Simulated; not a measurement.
# Levels of theory for the phonons of Ba (P4/mmm, 1 atom in the cell), part 3 of 3

Aim: how much do the phonons of Ba (P4/mmm, 1 atom in the cell) hang on the functional and the potentials, and what does each cost?

DFT PBEsol, scalar-relativistic, plane waves, PAW (the session's first sound run).

So far, highest frequency on the path or at a solved wavevector (cm⁻¹): step 4 (phonons at this level, cutoff 420 eV, task phonons by linear response, PBEsol, PAW) 74.9; step 6 (phonons at this level, cutoff 420 eV, task phonons by linear response (run 2), LDA, PAW) 71.8; step 8 (phonons at this level, cutoff 500 eV, task phonons by finite displacements, r2SCAN+rVV10, PAW) 79.7.

This is not the structure that Ba takes at ambient pressure and room temperature (bcc); it is a model or a phase of other conditions.

## (10) Phonons at this level, cutoff 770 eV, task phonons by linear response

Level of this step: DFT PBEsol, scalar-relativistic, plane waves, PseudoDojo norm-conserving pseudopotentials.

Phonons at this level's own cell.

input.yaml reads:

```yaml
crystal:
  lattice:
    - [3.8163539167, 0.0, 0.0]
    - [0.0, 3.8163539167, 0.0]
    - [0.0, 0.0, 3.816420099]
  atoms:
    - { symbol: Ba, position: [0.5, 0.5, 0.5] }
kpoints:
  mp_grid: { grid: [10, 10, 10] }
hamiltonian:
  xc: pbesol
  pseudopotentials: { kind: nc, accuracy: standard }
scf:
  occupations: { method: methfessel_paxton, width: 0.15 }
output:
  eigenvalues: true
phonons:
  method: dfpt
  qmesh: [2, 2, 2]
  temperatures: { t_max: 1000, t_step: 50 }
  qpath:
    path:
      - [[0.0, 0.0, 0.0], [0.0, 0.49999711, 0.0], [0.49999711, 0.49999711, 0.0], [0.0, 0.0, 0.0], [0.49999711, 0.49999711, 0.50000578], [0.0, 0.49999711, 0.0]]
      - [[0.49999711, 0.49999711, 0.50000578], [0.49999711, 0.49999711, 0.0]]
    npoints: 10
```

The run is started by

```bash
$ dft run input.yaml --threads 4 --pin off --max-ram 7168MiB --backend cpu --events-out ev --progress --plain --runs-dir out
```

Numbers of over 12 decimals in the logs are rounded to 6 here.

Log:

```text
[...]
Crystal: 1 atoms, lattice volume = 55.584 Å³
Basis set: ecut = 770 eV, 2721 PW (Γ), exchange–correlation on 72×72×72 points (8 copies of the dense FFT grid, shifted against one another)
Bands: 9, of which v1, the nominal top of the filled ones, is band 5 counted from 1 (4 counted from 0)
Symmetry: 16 space group operations
k-points: 126 of 1000
[...]
E sigma→0 (E₀):  -761.689885 eV
Entropy (-TS):   -0.000334 eV (-0.334 meV/atom)
Fermi energy:    6.690529 eV
[...]
--- Band table (eV; the first three rows and the last of 126) ---
[...]
ASR residual: 6.581e-5 → 0.000e0 eV/Å²; symmetrization residual: 5.082e-21 eV/Å²
  ASR residual per site (eV/Å²): 6.58e-5
  Γ frequencies (cm⁻¹): 0.00 0.00 0.00
--- Phonons (arbitrary-q DFPT): 6 irreducible q on the 2×2×2 mesh ---
[...]
interpolated dispersion: 62 rows × 3 modes
[...]
[key lines of the parts left out:]
SCF converged after 9 iterations
Free energy (F): -761.689969 eV
```

Wall time 54 s (4 threads of Arm Neoverse V1, shared host); peak memory 0.92 GiB.

Interpolated from a 2×2×2 q mesh, rough between the solved points. Phonon branches along the path, in cm⁻¹:

```csv
point,branch 1,branch 2,branch 3
Γ,0,0,0
halfway,-21,-21,53
X,-30,-30,75
halfway,-39,46,73
M,-46,71,71
halfway,-31,49,49
Γ,0,0,0
halfway,42,42,42
R,44,44,44
halfway,32,32,66
X,-30,-30,75
jump to R,44,44,44
halfway,-8,59,59
M,-46,71,71
```

The phonon branches as a text plot (rows in cm⁻¹):

```
     72 |      **********                            *****      *
     67 |     *       *  *                          *         **
     62 |    *       *    *                        *
     57 |           *      **                     *         **
     52 |   *                                    *         *
     47 |                    *           *****  *         *
     42 |                     *         *     *****       *
     37 |                              *           *
     32 |  *       *           *                    *      *
     27 |                            **
     22 | *                     *                    *      *
     17 |         *                 *
     12 |*                       * *
      7 |
      2 |                         *                   *
     -3 |*
     -8 | *                      *                           *
    -13 |  *                    *
    -18 |                      *
    -23 |   **                *                        *
    -28 |     ****                                      **
    -33 |         *          *                                *
    -38 |          *      ***
    -43 |           ******                                     **
         Γ      X      M          Γ            R        X|R     M
```

The highest frequency on the path or at a solved wavevector is 74.9 cm⁻¹, +0.0 cm⁻¹ against the base run, at a volume -0.0 % from the base. Acoustic zeros apart, the lowest mode solved is imaginary, 45.9i cm⁻¹, so the energy falls along it.

## (11) Side by side

Times are for 4 threads of Arm Neoverse V1, shared host. The series side by side:

```csv
no.,level,highest frequency on the path or at a solved wavevector (cm⁻¹),volume per atom (Å³),lowest mode on the q mesh (acoustic modes at Γ apart) (cm⁻¹),time,memory (GiB)
1,"PBEsol, PAW",74.9,55.58,-45.87,56 s,0.63
2,"LDA, PAW",71.81,51.33,-46.28,21 s,0.6
3,"r2SCAN+rVV10, PAW",79.7,57.30,-40.96,4 min,1.3
4,"PBEsol, PseudoDojo NC",74.92,55.58,-45.92,54 s,0.92
```

The runs together. Table of phonon density of states by wavenumber; read off at these points; values in 1/cm⁻¹/cell:

```csv
wavenumber (cm⁻¹),"PBEsol, PAW","LDA, PAW","r2SCAN+rVV10, PAW","PBEsol, PseudoDojo NC"
-45.0,0.00369,0.00690,-,0.00391
-40.0,0.0153,0.0173,0.00463,0.0153
-35.0,0.0211,0.0230,0.0171,0.0211
-30.0,0.0297,0.0296,0.0240,0.0298
-28.5,0.0324,0.0343,0.0269,0.0324
-27.5,0.0315,0.0344,0.0307,0.0315
-25.0,0.0275,0.0305,0.0308,0.0274
-20.0,0.0200,0.0230,0.0212,0.0200
-15.0,0.0150,0.0174,0.0158,0.0150
-10.0,0.0128,0.0132,0.0128,0.0127
-5.0,0.0115,0.0116,0.0116,0.0115
0.0,0.0110,0.0109,0.0112,0.0110
5.0,0.0107,0.0106,0.0112,0.0107
10.0,0.0121,0.0115,0.0117,0.0120
15.0,0.0126,0.0132,0.0130,0.0126
20.0,0.0142,0.0175,0.0152,0.0142
25.0,0.0185,0.0224,0.0188,0.0185
30.0,0.0215,0.0270,0.0223,0.0214
35.0,0.0268,0.0321,0.0254,0.0267
40.0,0.0304,0.0353,0.0300,0.0304
45.0,0.0370,0.0370,0.0326,0.0366
50.0,0.0413,0.0410,0.0434,0.0413
55.0,0.0437,0.0433,0.0431,0.0437
60.0,0.0474,0.0467,0.0471,0.0475
65.0,0.0533,0.0522,0.0499,0.0533
66.5,0.0533,0.0565,0.0520,0.0532
70.0,0.0591,0.0271,0.0539,0.0596
75.0,0.00348,-,0.0297,0.00404
```

## (12) The ladder

All rungs together, with their cost.

Cost is the CPU time of the rung's last relaxation and its phonon run, which differ in method or in what they compute, so the costs are not like for like. Ladder, by row:

```csv
level,volume (Å³/atom),gap on mesh (eV),highest optical mode at Γ (cm⁻¹),"lowest solved mode, acoustic zeros apart (cm⁻¹)",highest frequency (cm⁻¹),zero-point energy (eV/cell),mean ε∞,core-minutes
"PBEsol, PAW",55.58,0,–,-45.9,74.9,–,–,2.5
"LDA, PAW",51.33,0,–,-46.3,71.8,–,–,1.2
"r2SCAN+rVV10, PAW",57.3,0,–,-41,79.7,–,–,14.4
"PBEsol, PseudoDojo NC",55.58,0,–,-45.9,74.9,–,–,4
```

## (13) Summary of results

| Item | Value |
| --- | --- |
| highest frequency on the path or at a solved wavevector, PBEsol, PAW | 74.9 cm⁻¹ |
| highest frequency on the path or at a solved wavevector, LDA, PAW | 71.8 cm⁻¹ |
| highest frequency on the path or at a solved wavevector, r2SCAN+rVV10, PAW | 79.7 cm⁻¹ |
| highest frequency on the path or at a solved wavevector, PBEsol, PseudoDojo NC | 74.9 cm⁻¹ |

What this shows: Across the rungs the highest frequency on the path or at a solved wavevector spans 72 cm⁻¹ (LDA, PAW) to 80 cm⁻¹ (r2SCAN+rVV10, PAW), a spread of 10.5 % of the base value, while the cell spans 51.33 (LDA, PAW) to 57.30 Å³/atom (r2SCAN+rVV10, PAW). The structure has imaginary modes at every level. The phonon runs cost from 48 s (LDA, PAW) to 13 min (r2SCAN+rVV10, PAW) of CPU time. The rungs differ in method, mesh or in what they compute (field response, Raman tensors), so these times are not like for like. The relaxed cell left the space group of the starting entry, even within 0.1 Å, so it may not be the phase that the entry, or a measurement on it, describes. With no gap, or one that is small against the smearing, the frequencies hang on the k mesh and the smearing, most of all near Kohn anomalies. Spin-orbit coupling is left out, which can matter for the heavy elements here. A phonon run warned that its eigensolver left some bands unconverged in a pass. These are harmonic frequencies at zero temperature: anharmonic shifts, linewidths and thermal expansion are left out.

[Logs are printed without paths, hosts, clocks, repeated set-up lines and the standing remarks that a program may print on its own settings, such as how far it seeks lower states.]

[Hosts, paths, dates, database ids (printed as entryN), source tags and the programs' standing remarks are cut or masked in the printed files.]
